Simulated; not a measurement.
# Mg_i (6-fold void) (+2) in a 54-atom cell of MgS (F-43m), part 2 of 2

How does the lattice of MgS (F-43m) respond to Mg_i (6-fold void) at charge +2, and which states lie at the filling edge? The model is a cell of 54 host atoms with 1 Mg put in.

Plane-wave PAW DFT, r2SCAN; relaxation and single points of a defect supercell at fixed charge in a uniform background.

So far: Starting point; Geometry, r2SCAN.

### Step 3. Single point on the relaxed structure

Level of this step: plane-wave PAW DFT, r2SCAN; single point of a charged defect supercell on the structure relaxed with r2SCAN; PAW set soft_1.

Defect states can disperse in a cell of this size, so the energy is taken again at a 2×2×2 shifted mesh, on the relaxed structure. This run also reports how far each state near the gap is spread.

The sampling is now a 2×2×2 shifted mesh.

File qp2.point/input.yaml:

```yaml
crystal:
  checkpoint: "../qp2.relax.run"
  host: checkpoint
total_charge: 2
basis:
  ecutwfc: 500
  xc_grid: 2
hamiltonian:
  xc: r2scan
  pseudopotentials: { kind: paw, paw: { folder: soft_1 } }
kpoints:
  mp_grid: { grid: [2, 2, 2], shift: [0.5, 0.5, 0.5] }
scf:
  occupations: { method: fermi_dirac, width: 0.01 }
  max_iter: 100
output:
  forces: true
  eigenvalues: true
  charged_corrections:
    epsilon: 4.14
    static_epsilon: 6.73
    defect_position: [0.708333, 0.208333, 0.208333]
  eigenstates: { localisation: true }
  populations: true
checkpoint:
  read: "../qp2.relax.run"
  write: "../qp2.point.run"
  compress: false
  write_wavefunctions: false
  write_every: 100000
```

Started as:

```bash
> dft run input.yaml --threads 4 --pin off --max-ram 15073MiB --backend cpu --events-out ev --progress --plain --runs-dir out
```

Numbers of over 12 decimals in the logs are rounded to 6 here.

Output:

```text
[...]
crystal.checkpoint: the structure is that of <dir>, a `relax` run, at its step 13: its result, under r2scan at a charge of 2 e; 55 atoms read, 0 with a starting moment; crystal.structure_sha256 for this input is
[...]
Crystal: 55 atoms, lattice volume = 1226.153 Å³
Basis set: ecut = 500 eV, 30923 PW (Γ), exchange–correlation on 180×180×180 points (8 copies of the dense FFT grid, shifted against one another)
Bands: 275, of which v1, the nominal top of the filled ones, is band 220 counted from 1 (219 counted from 0)
Symmetry: 1 space group operations
[...]
k-points: 4 of 8 (time reversal used)
[...]
SCF iter   6: F=-78495.573105 eV  HF=-78495.573105 eV  |F-HF|=6.01e-9  |Δ(HF+E_count)|=   8.60e-8  Δρ=9.46e-7  dr2=9.60e-9  dr2_τ=8.26e-10  ethr=2.27e-11  ⟨swp⟩=19.5  Hψ=7050  notcnv=0
SCF 1 converged in 6 iterations: F = -78495.573105 eV  dr2 = 9.60e-9
[...]
SCF converged after 6 iterations
Free energy (F): -78495.573105 eV
[...]
Internal energy: -78495.573105 eV  (E = F + TS)
E sigma→0 (E₀):  -78495.573105 eV
Fermi energy:    5.143672 eV
[...]
--- Forces (eV/Å), atoms counted from 1 ---
  atom   1  Mg     0.00828519     0.00250692     0.00434389
  atom   2  S     -0.03543395     0.03585867     0.03457568
  [... 23 atoms left out ...]
  atom  26  S      0.00554952    -0.00759844    -0.01130264
  atom  27  Mg     0.00574255     0.00163509     0.00630204
  [... 10 atoms left out ...]
  atom  38  S     -0.02621346    -0.01712996    -0.01813767
  atom  39  Mg     0.00815675     0.00087385     0.01344635
  atom  40  S      0.02955992     0.03218442    -0.03164253
  [... 2 atoms left out ...]
  atom  43  Mg     0.00768623     0.01267805     0.00223016
  atom  44  S      0.03201421    -0.03338594     0.03320990
  atom  45  Mg    -0.00694500     0.00136010     0.00202637
  [... 9 atoms left out ...]
  atom  55  Mg    -0.01149226    -0.00276292    -0.00125582
  max |Σ_I F_I| component: 3.37e-2 eV/Å
--- Charged-cell corrections in eV (Makov–Payne, q = +2.000 e, ε = 4.140 of the electrons, 6.730 with the ions) ---
[...]
E_corr1          = +1.877181  (monopole, q²α_M/2εL)
  F Makov-Payne    = n/a  (the rows are of the electrons' constant alone; dft place-levels tells what screens the charge)
[...]
--- Band table (eV) ---
[...]
[... further k-points left out ...]
--- Löwdin populations: 55 sites ---
  site symbol       q [e]
     0     Mg      8.5648
     1      S      7.2853
  [... 23 atoms left out ...]
    25      S      7.3072
    26     Mg      8.5548
  [... 10 atoms left out ...]
    37      S      7.2843
    38     Mg      8.5650
    39      S      7.2849
  [... 2 atoms left out ...]
    42     Mg      8.5650
    43      S      7.2849
    44     Mg      8.5651
  [... 9 atoms left out ...]
    54     Mg      8.5675
  spilling = 0.007140 (of n_electrons = 440.000000)
```

The job ended after 2.5 min (4 threads of Arm Neoverse V1, shared host; peak memory 7.3 GiB).

Under r2SCAN at a 2×2×2 shifted mesh the largest force component on this structure is 0.04 eV/Å.

States next to the filling edge at the first k-point, on the run's own zero (eigenstates.tsv). The participation number counts the atoms that a state is spread over, of 55; bands count from 0.

| spin | band | energy (eV) | occupation | participation | largest share on | share |
| --- | --- | --- | --- | --- | --- | --- |
| both | 214 | 2.770 | 2.00 | 15.3 | S36 | 0.17 |
| both | 215 | 2.771 | 2.00 | 24.9 | S18 | 0.07 |
| both | 216 | 2.824 | 2.00 | 25.5 | S36 | 0.11 |
| both | 217 | 2.824 | 2.00 | 25.5 | S36 | 0.11 |
| both | 218 | 2.994 | 2.00 | 21.3 | S18 | 0.11 |
| both | 219 | 2.996 | 2.00 | 21.2 | S30 | 0.10 |
| both | 220 | 7.285 | 0.00 | 43.0 | Mg55 | 0.05 |
| both | 221 | 7.721 | 0.00 | 37.5 | Mg55 | 0.07 |
| both | 222 | 7.722 | 0.00 | 37.5 | Mg55 | 0.07 |
| both | 223 | 7.740 | 0.00 | 37.0 | Mg55 | 0.07 |
| both | 224 | 8.153 | 0.00 | 36.9 | Mg55 | 0.07 |

Under r2SCAN at the first k-point of a 2×2×2 shifted mesh, the highest filled state is spread over 21 of 55 atoms, and the lowest empty one, 4.29 eV above it, is spread over 43 of 55 atoms.

Valence electrons by atom (Löwdin), nearest atoms first, with the excess over far atoms of the same element, which can also hold differences between inequivalent host sites (the log counts sites from 0):

| atom | distance from the centre (Å) | electrons | excess |
| --- | --- | --- | --- |
| Mg55 | 1.19 | 8.568 | 0.009 |
| S44 | 2.27 | 7.285 | -0.021 |
| S38 | 2.29 | 7.284 | -0.022 |
| S40 | 2.29 | 7.285 | -0.021 |
| Mg43 | 2.55 | 8.565 | 0.006 |
| Mg45 | 2.56 | 8.565 | 0.006 |
| Mg39 | 2.57 | 8.565 | 0.006 |
| S2 | 3.57 | 7.285 | -0.021 |

From the caveats of place-levels on the r2SCAN run of this state at a 2×2×2 shifted mesh, each cut to its opening words:

- charge +2: it parts from the run at its places by a charge that spreads by about 3.1 Å along one vector (1.7 Å or more is wide), by its potential at epsilon 4.14, taken [...]
- charge +2: its alignment with the host at atomic sites is doubtful: the mean over the far sites moves by -0.0714 eV from their farther parts to their nearer, more than [...]

### Step 4. Results

| Property | Result |
| --- | --- |
| charge | +2 |
| total moment | none, the run has no spin polarisation |
| energy gained in the first finished relaxation of this state as set up | 4.80 eV, from the start as set up |
| largest displacement from the places given at the start | 1.20 Å |
| neighbours of Mg55 | S 2.38, S 2.38, S 2.38, S 2.38, Mg 3.05, Mg 3.05, Mg 3.05, Mg 3.05, Mg 3.05, Mg 3.05 Å |
| highest filled state at the first k-point | spread over 21 of 55 atoms |
| lowest empty state at the first k-point | 4.29 eV above it, spread over 43 of 55 atoms |

At charge +2 the cell relaxes by 4.80 eV from its start (a figure that depends in part on that start) in its first finished relaxation; after the last one (r2SCAN) atoms stand up to 1.20 Å from the places given at the start; at the first k-point the highest filled state is spread over 21 of 55 atoms and the lowest empty one lies 4.29 eV above it. place-levels (r2SCAN) holds charge +2 at 0 μB, and puts (+2/+1) at 3.48 eV above the valence top, with a gap of 4.14 eV. The energy fell by 4.800 eV from the randomly displaced start; against the sites as typed, Mg55 ends farthest off, by 1.20 Å, once the mean shift is taken out. Mg55 ends 1.19 Å from where it was put, so the defect's name tells the start alone. Against a neutral run at the same places, place-levels reads the difference in charge as wide (3.07 Å where it is widest against the cell, wide from 1.70 Å); the carrier so read can be that of either run. Keep in mind: r2SCAN makes the gap too small and tends to spread out bound carriers.

[Logs are printed without paths, hosts, clocks, repeated set-up lines and the standing remarks that a program may print on its own settings, such as how far it seeks lower states.]

[Hosts, paths, dates, database ids (printed as entryN), source tags and the programs' standing remarks are cut or masked in the printed files.]

[A defect's name tells the site on which it was built; relaxed atoms can leave that site.]

[For some hosts the program warned that the k-mesh of the response run may be too coarse for force constants and the static dielectric constant; such warnings are not shown here.]
